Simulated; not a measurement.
**Optical response of NaTaSe2 (model structure)**

Aim: the dielectric function of NaTaSe2 (model structure), and the optical constants that follow from it. The structure is a model built here, which may or may not match a known phase. It was built so: All S replaced by Se and V replaced by Ta in the R3m structure of NaVS2.

Main program and level: unnamed code; DFT, PBE, plane-wave PAW, default files, scalar-relativistic, independent-particle optical response without local fields.

Most raw output is cut from this account.

### Step 1. Set-up

The structure is trigonal, space group R3m (No. 160). The conventional cell has a = 3.614 Å, b = 3.614 Å, c = 22.701 Å, α = 90.00°, β = 90.00°, γ = 120.00°. Nearest to Ta lie 6 Se at 2.45 to 2.58 Å. Nearest to Se lie 3 Ta at 2.58 Å and 3 Na at 3.03 Å. Nearest to Se lie 3 Ta at 2.45 Å and 3 Na at 3.31 Å. Na has 6 Se at 3.03 to 3.31 Å nearest. All S replaced by Se and V replaced by Ta in the R3m structure of NaVS2. Farther neighbours and most contacts between anions are not listed.

### Step 2. Relaxation

The structure was built or cut out here, so it is relaxed before any spectrum is computed.

This step: DFT, PBE, plane-wave PAW, default files, scalar-relativistic, relaxation.

File input.yaml:

```yaml
crystal:
  lattice:
    - [1.80677675, 1.04314304, 7.5669351]
    - [-1.80677675, 1.04314304, 7.5669351]
    - [0.0, -2.08628608, 7.5669351]
  atoms:
    - { symbol: Ta, position: [0.0, 0.0, 0.0] }
    - { symbol: Se, position: [0.6, 0.6, 0.6] }
    - { symbol: Se, position: [0.39, 0.39, 0.39] }
    - { symbol: Na, position: [0.17, 0.17, 0.17] }
kpoints:
  mp_grid: { grid: [7, 7, 7] }
scf:
  occupations: { method: fermi_dirac, width: 0.05 }
hamiltonian:
  xc: pbe
  pseudopotentials: { kind: paw }
output:
  forces: true
  stress: true
relax:
  f_tol: 0.02
  max_steps: 50
  cell: {}
```

Run with:

```bash
$ dft run input.yaml --threads 4 --pin off --max-ram 8192MiB --backend cpu --events-out ev --progress --plain --runs-dir out
```

Elapsed: 10 s, on 4 threads of Intel Xeon 6975P-C (Granite Rapids), shared host; peak memory 0.48 GiB.

The steps of the relaxation:

| step | energy less that of the first step (eV) | largest force component (eV/Å) | pressure (GPa) | volume (Å³) |
| --- | --- | --- | --- | --- |
| 1 | 0.0000 | 4.3976 | 11.38 | 85.57 |
| 2 | -0.7899 | 0.6586 | -0.96 | 88.88 |
| 3 | -0.8290 | 0.3256 | -1.16 | 87.60 |
| 4 | -0.8615 | 0.1453 | -0.03 | 84.04 |
| 5 | -0.8644 | 0.0227 | 0.00 | 84.65 |
| 6 | -0.8645 | 0.0022 | -0.01 | 84.60 |
| 7* | -0.8644 | 0.0022 | -0.01 | 84.60 |

Relaxation steps marked * repeat the geometry before them on a plane-wave basis chosen anew for their cell, so energy and pressure can jump there.

The run keeps the 6 symmetry operations that it works with, so distortions that break them were not tested.

| conventional cell, symmetrised | before | after | change |
| --- | --- | --- | --- |
| a (Å) | 3.614 | 3.571 | -1.2 % |
| b (Å) | 3.614 | 3.571 | -1.2 % |
| c (Å) | 22.701 | 22.985 | +1.3 % |
| volume (Å³/atom) | 21.39 | 21.15 | -1.1 % |

The atoms that moved most (Å, as changes of fractional coordinates times the final cell):

| atom | dx | dy | dz | length |
| --- | --- | --- | --- | --- |
| Se3 | 0.000 | 0.000 | 0.315 | 0.315 |
| Se2 | 0.000 | 0.000 | -0.158 | 0.158 |
| Na4 | 0.000 | 0.000 | -0.123 | 0.123 |
| Ta1 | 0.000 | 0.000 | -0.035 | 0.035 |

Final coordinates:

```xyz
4
Lattice="1.7854 1.0308 7.6618 -1.7854 1.0308 7.6618 0.0000 -2.0616 7.6618" Properties=species:S:1:pos:R:3 pbc="T T T"
Ta    0.0000    0.0000   -0.0347
Se    0.0000    0.0000   13.6334
Se    0.0000    0.0000    9.2795
Na    0.0000    0.0000    3.7848
```

The relaxation ends with a largest force component of 0.0022 eV/Å and a pressure of -0.01 GPa.

### Step 3. Ground state and bands

First the ground state: is it a metal or has it a gap?

This step: DFT, PBE, plane-wave PAW, default files, scalar-relativistic, ground state.

File input.yaml:

```yaml
crystal:
  lattice:
    - [1.7853634202, 1.0307800512, 7.6617709823]
    - [-1.7853634202, 1.0307800512, 7.6617709823]
    - [0.0, -2.0615601025, 7.6617709823]
  atoms:
    - { symbol: Ta, position: [-0.0015117034, -0.0015117034, -0.0015117034] }
    - { symbol: Se, position: [0.5931345104, 0.5931345104, 0.5931345104] }
    - { symbol: Se, position: [0.4037148816, 0.4037148816, 0.4037148816] }
    - { symbol: Na, position: [0.1646623115, 0.1646623115, 0.1646623115] }
kpoints:
  mp_grid: { grid: [7, 7, 7] }
  band_path:
    path:
      - [[0.0, 0.0, 0.0], [0.5, 0.0, 0.0], [0.5, 0.1787332, -0.1787332]]
      - [[0.8212668, 0.5, 0.1787332], [0.5, 0.5, 0.5], [0.0, 0.0, 0.0], [0.3393666, 0.0, -0.3393666]]
      - [[0.6606334, 0.3393666, 0.0], [0.5, 0.5, 0.0], [0.6606334, 0.6606334, 0.1787332], [0.5, 0.5, 0.5]]
      - [[0.5, 0.0, 0.0], [0.8212668, 0.3393666, 0.3393666]]
    npoints: 6
scf:
  occupations: { method: fermi_dirac, width: 0.05 }
  n_extra_bands: 8
hamiltonian:
  xc: pbe
  pseudopotentials: { kind: paw }
output:
  forces: true
  stress: true
  populations: true
  write_bands: true
  write_density: true
  write_potential: true
  elf: true
  volumetric_format: npy
```

The job ended after 3 s (4 threads; peak memory 0.51 GiB).

Read-outs, printed or worked out from the files:

- free energy: -22359.9702 eV
- Fermi energy: 11.16 eV
- electrons: 54
- symmetry operations: 6
- pressure: -0.01368 GPa
- volume: 84.60 Å³
- gap on the path: 0 eV

There are states at the Fermi level within the smearing, so the occupations stay smeared and the carriers get a Drude term. The cell is left with a pressure of 0.0 GPa after its relaxation.

The electronic bands at the labelled points (eV, zero at the Fermi level; # counts the bands kept):

| point | #4 | #5 | #6 | #7 | #8 | #9 | #10 | #11 |
| --- | --- | --- | --- | --- | --- | --- | --- | --- |
| Γ | -3.22 | -1.19 | -1.13 | -1.13 | -0.14 | -0.14 | 1.56 | 3.03 |
| halfway | -3.52 | -2.91 | -2.25 | -0.99 | 0.07 | 1.04 | 2.42 | 2.98 |
| L | -4.04 | -3.83 | -2.39 | -1.51 | 1.42 | 1.73 | 2.20 | 2.87 |
| halfway | -4.46 | -4.02 | -3.81 | -0.43 | 1.28 | 1.57 | 1.96 | 2.33 |
| B1 | -4.52 | -4.18 | -4.08 | 0.51 | 0.77 | 0.98 | 2.45 | 2.75 |
| jump to B | -4.52 | -4.18 | -4.08 | 0.51 | 0.77 | 0.98 | 2.45 | 2.75 |
| halfway | -3.64 | -3.52 | -2.85 | -0.25 | -0.13 | 1.55 | 1.93 | 2.22 |
| Z | -3.58 | -1.09 | -1.09 | -0.15 | -0.14 | -0.14 | 2.78 | 2.92 |
| halfway | -3.58 | -1.11 | -1.11 | -0.56 | -0.14 | -0.14 | 1.92 | 2.97 |
| Γ | -3.22 | -1.19 | -1.13 | -1.13 | -0.14 | -0.14 | 1.56 | 3.03 |
| halfway | -3.56 | -3.47 | -2.73 | -0.52 | 0.21 | 1.04 | 2.02 | 3.18 |
| X | -4.51 | -4.21 | -4.08 | 0.56 | 0.83 | 0.88 | 2.40 | 2.77 |
| jump to Q | -4.51 | -4.21 | -4.08 | 0.56 | 0.83 | 0.88 | 2.40 | 2.77 |
| halfway | -4.17 | -3.92 | -3.59 | -0.65 | 1.45 | 1.71 | 2.30 | 3.17 |
| F | -3.81 | -3.56 | -2.43 | -1.64 | 1.73 | 2.12 | 2.33 | 2.98 |
| halfway | -3.81 | -3.60 | -2.42 | -1.63 | 1.73 | 2.01 | 2.30 | 3.11 |
| P1 | -3.81 | -3.69 | -2.42 | -1.60 | 1.72 | 1.79 | 2.28 | 3.11 |
| halfway | -3.52 | -3.37 | -2.21 | -0.94 | 0.65 | 0.99 | 1.50 | 2.96 |
| Z | -3.58 | -1.09 | -1.09 | -0.15 | -0.14 | -0.14 | 2.78 | 2.92 |
| jump to L | -4.04 | -3.83 | -2.39 | -1.51 | 1.42 | 1.73 | 2.20 | 2.87 |
| halfway | -3.90 | -3.82 | -2.40 | -1.54 | 1.53 | 1.73 | 2.21 | 2.96 |
| P | -3.81 | -3.69 | -2.42 | -1.60 | 1.72 | 1.79 | 2.28 | 3.11 |

ELF in the ac plane of the conventional cell at fractional y = 0.333, with atoms of Ta and Se and Na within 0.2 Å of it. It is the smooth field of the valence electrons, not physical close to the nuclei.

Ten even steps from '0' (0.03) to '9' (0.79), each cell a mean:
```
22222456666654
74236898535799
52014799999998
00000124454431
00000134565532
52014899989998
63236898645799
22222345666653
33333322111222
88998641000136
67887420000024
01210014555520
12221014444420
67887531000124
78888643222246
24543247656753
34553346656643
88888653222246
67776531000124
00000000000000
00000000000000
67887531000024
78988642000135
23332222212222
```

Valence density in the ac plane of the conventional cell at fractional y = 0.333, with atoms of Ta and Se and Na within 0.2 Å of it. It is the smooth field of the valence electrons, not physical close to the nuclei.

Values in e/Å³, 24 rows by 14 columns, each cell a mean:
```
 0  0  0  0  0  0  0  0  1  1  1  0  0  0
 0  0  0  0  0  0  1  3 12 22 16  5  1  1
 0  0  0  0  0  0  0  1  2  3  3  1  1  0
 0  0  0  0  0  0  0  0  0  0  0  0  0  0
 0  0  0  0  0  0  0  0  0  0  0  0  0  0
 0  0  0  0  0  0  0  1  3  5  4  2  1  0
 0  0  0  0  0  0  1  3 11 21 15  5  1  1
 0  0  0  0  0  0  0  0  0  0  0  0  0  0
 0  0  0  0  0  0  0  0  0  0  0  0  0  0
 0  0  1  0  0  0  0  0  0  0  0  0  0  0
 0  0  0  0  0  0  0  0  0  0  0  0  0  0
 0  0  0  0  0  0  0  2  5  8  7  2  0  0
 0  0  0  0  0  0  0  1  4  7  5  2  0  0
 0  0  0  0  0  0  0  0  0  0  0  0  0  0
 0  0  0  0  0  0  0  0  0  0  0  0  0  0
 0  0  0  0  0  0  1  2  3  3  3  3  1  1
 0  0  0  0  0  0  1  2  3  3  3  2  1  0
 0  0  0  0  0  0  0  0  0  0  0  0  0  0
 0  0  0  0  0  0  0  0  0  0  0  0  0  0
 0  0  0  0  0  0  0  0  0  0  0  0  0  0
 0  0  0  0  0  0  0  0  0  0  0  0  0  0
 0  0  0  0  0  0  0  0  0  0  0  0  0  0
 0  0  1  0  0  0  0  0  0  0  0  0  0  0
 0  0  0  0  0  0  0  0  0  0  0  0  0  0
```

### Step 4. Spectrum

The spectrum is a sum over vertical transitions between filled and empty bands at the fixed density, so many empty bands are needed.

This step: DFT, PBE, plane-wave PAW, default files, scalar-relativistic, independent-particle optical response without local fields.

input.yaml, the sections that differ from step 3:

```yaml
kpoints:
  mp_grid: { grid: [10, 10, 10] }
scf:
  occupations: { method: fermi_dirac, width: 0.05 }
output:
  optics:
    e_range: [0, 22]
    de: 0.05
    sigma: 0.1
    drude_damping: 0.1
    nscf_kmesh: { grid: [14, 14, 14] }
    bands: { spectra_wanted_up_to: 22 }
# crystal, hamiltonian: as in step 3
```

The job ended after 3.3 min (4 threads; peak memory 4.4 GiB).

Read-outs, printed or worked out from the files:

| Quantity | Value |
| --- | --- |
| main peak of the optical conductivity above 1 eV, first axis | 6.426 eV |
| centre of weight of the strongest loss peak in the window | 18.59 eV |
| Drude plasma energy, first axis | 4.041 eV |
| bands summed | 78 |
| spectra valid up to | 31.36 eV |
| program's estimate of the k-sum error in Im epsilon | 0.15 % |
| electrons in the f-sum | 28.32 |

The Im ε has structure finer than the step of the table below, so its rows give means over 0.5 eV, whole bins alone (the curve runs from 0.3 to 22 eV). Peaks (eV: height): E ∥ x or y 4.95: 9.29, 5.80: 9.73, 6.40: 9.69, 9.15: 4.88; E ∥ z 5.60: 13.8, 6.50: 12.6.

The Im ε by photon energy; means over each step:

| photon energy (eV) | E ∥ x or y | E ∥ z |
| --- | --- | --- |
| 1.0 | 15.9 | 9.32 |
| 1.5 | 6.80 | 3.89 |
| 2.0 | 5.87 | 3.50 |
| 2.5 | 3.98 | 3.42 |
| 3.0 | 3.82 | 3.18 |
| 3.5 | 5.10 | 3.56 |
| 4.0 | 5.45 | 5.34 |
| 4.5 | 6.71 | 8.09 |
| 5.0 | 9.01 | 10.4 |
| 5.5 | 8.50 | 12.8 |
| 6.0 | 8.77 | 10.7 |
| 6.5 | 8.50 | 11.9 |
| 7.0 | 5.90 | 11.5 |
| 7.5 | 4.68 | 9.59 |
| 8.0 | 4.10 | 7.89 |
| 8.5 | 3.65 | 5.84 |
| 9.0 | 4.58 | 3.58 |
| 9.5 | 3.41 | 1.92 |
| 10.0 | 2.95 | 1.87 |
| 10.5 | 2.78 | 1.44 |
| 11.0 | 2.38 | 1.64 |
| 11.5 | 2.13 | 1.68 |
| 12.0 | 1.78 | 1.27 |
| 12.5 | 1.50 | 1.04 |
| 13.0 | 1.32 | 0.949 |
| 13.5 | 1.20 | 1.12 |
| 14.0 | 1.04 | 1.17 |
| 14.5 | 0.973 | 0.850 |
| 15.0 | 0.845 | 0.751 |
| 15.5 | 0.786 | 0.647 |
| 16.0 | 0.553 | 0.624 |
| 16.5 | 0.458 | 0.471 |
| 17.0 | 0.418 | 0.440 |
| 17.5 | 0.378 | 0.405 |
| 18.0 | 0.336 | 0.370 |
| 18.5 | 0.274 | 0.305 |
| 19.0 | 0.279 | 0.314 |
| 19.5 | 0.257 | 0.241 |
| 20.0 | 0.234 | 0.220 |
| 20.5 | 0.215 | 0.217 |
| 21.0 | 0.189 | 0.174 |
| 21.5 | 0.174 | 0.156 |

Re ε against photon energy:

| photon energy (eV) | E ∥ x or y | E ∥ z |
| --- | --- | --- |
| 1 | -21.8 | 1.30 |
| 2 | -1.02 | 6.32 |
| 3 | 3.80 | 7.86 |
| 4 | 5.44 | 10.2 |
| 5 | 3.84 | 8.36 |
| 6 | 0.163 | 2.42 |
| 7 | -2.49 | -1.66 |
| 8 | -1.47 | -4.10 |
| 9 | -0.605 | -4.99 |
| 10 | -1.43 | -2.46 |
| 11 | -1.42 | -1.32 |
| 12 | -1.25 | -1.34 |
| 13 | -0.920 | -0.729 |
| 14 | -0.635 | -0.716 |
| 15 | -0.528 | -0.584 |
| 16 | -0.455 | -0.446 |
| 17 | -0.189 | -0.209 |
| 18 | -0.0422 | -0.105 |
| 19 | 0.145 | 0.0640 |
| 20 | 0.229 | 0.181 |
| 21 | 0.322 | 0.256 |
| 22 | 0.422 | 0.349 |

Table of loss function −Im 1/ε at q → 0 by energy loss; read off at these points:

| energy loss (eV) | E ∥ x or y | E ∥ z |
| --- | --- | --- |
| 0.50 | 0.00647 | 0.0426 |
| 1.00 | 0.0219 | 0.103 |
| 1.50 | 0.0901 | 0.107 |
| 2.00 | 0.162 | 0.0683 |
| 2.50 | 0.239 | 0.0572 |
| 3.00 | 0.132 | 0.0434 |
| 3.50 | 0.104 | 0.0354 |
| 4.00 | 0.0919 | 0.0381 |
| 4.50 | 0.0824 | 0.0509 |
| 5.00 | 0.0920 | 0.0582 |
| 5.50 | 0.102 | 0.0604 |
| 6.00 | 0.118 | 0.0952 |
| 6.50 | 0.104 | 0.0780 |
| 7.00 | 0.142 | 0.0857 |
| 7.50 | 0.194 | 0.0917 |
| 8.00 | 0.213 | 0.0976 |
| 8.50 | 0.281 | 0.107 |
| 9.00 | 0.215 | 0.0932 |
| 9.50 | 0.237 | 0.119 |
| 10.00 | 0.267 | 0.199 |
| 10.50 | 0.310 | 0.266 |
| 11.00 | 0.315 | 0.369 |
| 11.50 | 0.349 | 0.334 |
| 12.00 | 0.377 | 0.372 |
| 12.50 | 0.442 | 0.495 |
| 13.00 | 0.511 | 0.671 |
| 13.50 | 0.529 | 0.717 |
| 14.00 | 0.703 | 0.614 |
| 14.50 | 0.684 | 0.647 |
| 15.00 | 0.843 | 0.823 |
| 15.50 | 0.827 | 1.08 |
| 16.00 | 1.08 | 1.04 |
| 16.50 | 1.50 | 1.51 |
| 17.00 | 1.97 | 1.85 |
| 17.50 | 2.41 | 2.25 |
| 18.00 | 2.88 | 2.46 |
| 18.40 | 3.6 | 3.17 |
| 18.50 | 3.56 | 3.29 |
| 19.00 | 2.79 | 2.92 |
| 19.35 | 2.79 | 3.78 |
| 19.50 | 2.66 | 3.57 |
| 20.00 | 2.18 | 2.71 |
| 20.50 | 1.80 | 2.48 |
| 21.00 | 1.35 | 1.78 |
| 21.50 | 1.02 | 1.27 |
| 22.00 | 0.832 | 0.992 |

Refractive index n and extinction k against photon energy:

| photon energy (eV) | n, E ∥ x or y | k, E ∥ x or y | n, E ∥ z | k, E ∥ z |
| --- | --- | --- | --- | --- |
| 1 | 1.63 | 4.95 | 2.34 | 2.04 |
| 2 | 1.59 | 1.89 | 2.61 | 0.695 |
| 3 | 2.14 | 0.886 | 2.86 | 0.543 |
| 4 | 2.56 | 1.04 | 3.29 | 0.749 |
| 5 | 2.63 | 1.76 | 3.30 | 1.60 |
| 6 | 2.08 | 2.04 | 2.51 | 1.97 |
| 7 | 1.42 | 2.12 | 2.22 | 2.57 |
| 8 | 1.22 | 1.72 | 1.59 | 2.58 |
| 9 | 1.41 | 1.61 | 0.725 | 2.35 |
| 10 | 0.992 | 1.55 | 0.599 | 1.68 |
| 11 | 0.804 | 1.44 | 0.629 | 1.31 |
| 12 | 0.678 | 1.31 | 0.504 | 1.26 |
| 13 | 0.584 | 1.12 | 0.464 | 0.972 |
| 14 | 0.537 | 0.961 | 0.585 | 1.03 |
| 15 | 0.491 | 0.877 | 0.439 | 0.881 |
| 16 | 0.355 | 0.762 | 0.422 | 0.790 |
| 17 | 0.370 | 0.571 | 0.374 | 0.591 |
| 18 | 0.389 | 0.440 | 0.379 | 0.498 |
| 19 | 0.482 | 0.295 | 0.447 | 0.369 |
| 20 | 0.527 | 0.222 | 0.482 | 0.226 |
| 21 | 0.589 | 0.158 | 0.530 | 0.156 |
| 22 | 0.662 | 0.130 | 0.602 | 0.116 |

Reflectivity at normal incidence against photon energy; read off at these points:

| photon energy (eV) | E ∥ x or y (%) | E ∥ z (%) |
| --- | --- | --- |
| 0.50 | 86.8 | 54.7 |
| 1.00 | 79.2 | 39.0 |
| 1.50 | 58.4 | 20.1 |
| 2.00 | 38.0 | 22.7 |
| 2.50 | 21.4 | 24.7 |
| 3.00 | 19.6 | 24.7 |
| 3.50 | 25.2 | 26.9 |
| 4.00 | 25.6 | 30.6 |
| 4.50 | 29.1 | 34.2 |
| 5.00 | 35.4 | 37.3 |
| 5.50 | 34.2 | 41.5 |
| 6.00 | 39.0 | 38.1 |
| 6.50 | 45.5 | 43.6 |
| 6.60 | 46.4 | 43.9 |
| 7.00 | 45.2 | 47.7 |
| 7.50 | 37.7 | 50.6 |
| 8.00 | 38.1 | 52.3 |
| 8.50 | 27.9 | 55.6 |
| 9.00 | 32.9 | 65.9 |
| 9.35 | 43.5 | 69.0 |
| 9.50 | 41.6 | 67.7 |
| 10.00 | 37.8 | 55.4 |
| 10.50 | 33.7 | 54.1 |
| 11.00 | 39.5 | 42.4 |
| 11.50 | 37.3 | 44.1 |
| 12.00 | 40.1 | 47.7 |
| 12.15 | 40.5 | 48.5 |
| 12.50 | 39.1 | 45.1 |
| 13.00 | 38.0 | 39.9 |
| 13.50 | 39.1 | 31.9 |
| 14.00 | 34.6 | 34.5 |
| 14.50 | 36.6 | 42.2 |
| 14.60 | 38.2 | 43.1 |
| 15.00 | 34.4 | 38.3 |
| 15.50 | 36.1 | 36.2 |
| 15.85 | 42.4 | 33.2 |
| 16.00 | 41.2 | 36.2 |
| 16.50 | 38.7 | 38.0 |
| 17.00 | 32.8 | 33.1 |
| 17.50 | 29.3 | 29.4 |
| 18.00 | 26.7 | 29.5 |
| 18.50 | 22.1 | 25.4 |
| 19.00 | 15.6 | 19.8 |
| 19.50 | 14.1 | 19.5 |
| 20.00 | 11.4 | 14.2 |
| 20.50 | 9.63 | 13.0 |
| 21.00 | 7.61 | 10.4 |
| 21.50 | 5.91 | 7.99 |
| 22.00 | 4.71 | 6.67 |

At chosen wavelengths:

| wavelength (nm) | n xy | k xy | R (%) xy | 1/α xy | n z | k z | R (%) z | 1/α z |
| --- | --- | --- | --- | --- | --- | --- | --- | --- |
| 800 | 1.30 | 2.514 | 55.2 | 25 nm | 2.34 | 0.752 | 20.2 | 85 nm |
| 532 | 1.57 | 1.468 | 28.3 | 29 nm | 2.73 | 0.585 | 23.4 | 72 nm |
| 405 | 2.19 | 0.862 | 19.8 | 37 nm | 2.89 | 0.551 | 25.1 | 58 nm |
| 365 | 2.49 | 1.038 | 24.9 | 28 nm | 2.96 | 0.548 | 25.9 | 53 nm |
| 308 | 2.57 | 1.065 | 26.0 | 23 nm | 3.31 | 0.764 | 30.9 | 32 nm |
| 248 | 2.64 | 1.760 | 35.4 | 11 nm | 3.30 | 1.599 | 37.3 | 12 nm |
| 193 | 2.13 | 2.270 | 43.0 | 6.8 nm | 2.77 | 2.217 | 42.1 | 6.9 nm |

A polished face would reflect 28 % of daylight and look faintly yellow (CIE x = 0.353, y = 0.361 under D65).

### Step 5. Results

```json
{
  "gap on the path": "0 eV",
  "main peak of the optical conductivity above 1 eV, first axis": "6.43 eV",
  "Drude plasma energy, first axis": "4.04 eV",
  "centre of weight of the strongest loss peak in the window, first axis": "18.6 eV"
}
```

At this level (PBE, independent particles) NaTaSe2 is a metal with a Drude plasma energy of 4.0 eV along x, 4.0 eV along y and 1.7 eV along z; it reflects 31 % at 550 nm for E ∥ x. The cell shrank by 1.1 % in volume. Along x the bare Drude plasma energy is 4.0 eV; Re ε first rises through zero at 2.25 eV, far lower, because interband transitions screen the carriers. Im ε is 4.9 there, so the loss peak at that energy is weak. The strongest loss structure up to 22 eV has its centre of weight at 18.6 eV; a free-electron gas of the 28.3 electrons in the f-sum would put its plasmon at 21.5 eV. A polished face would reflect 28 % of daylight and look faintly yellow (CIE x = 0.353, y = 0.361 under D65). In the base run ε includes the program's bounded estimate of what the bands above those summed add. The carriers' damping of 0.1 eV is typed, not computed; at 0.8 eV the carriers give 14 % of Im ε along the first axis; the rest comes from the sum over bands, which at low energy also holds close bands and the noise of the mesh. The run has no spin polarisation; magnetic order or correlation, untested here, could change the spectrum. Spin-orbit coupling is left out although heavy atoms are present. The Fermi-Dirac width of 0.05 eV acts as an electron temperature of 580 K in the carriers' term.

[Logs are printed without paths, hosts, clocks, repeated set-up lines and the standing remarks that a program may print on its own settings, such as how far it seeks lower states.]

[Hosts, paths, dates, database ids (printed as entryN), source tags and the programs' standing remarks are cut or masked in the printed files.]
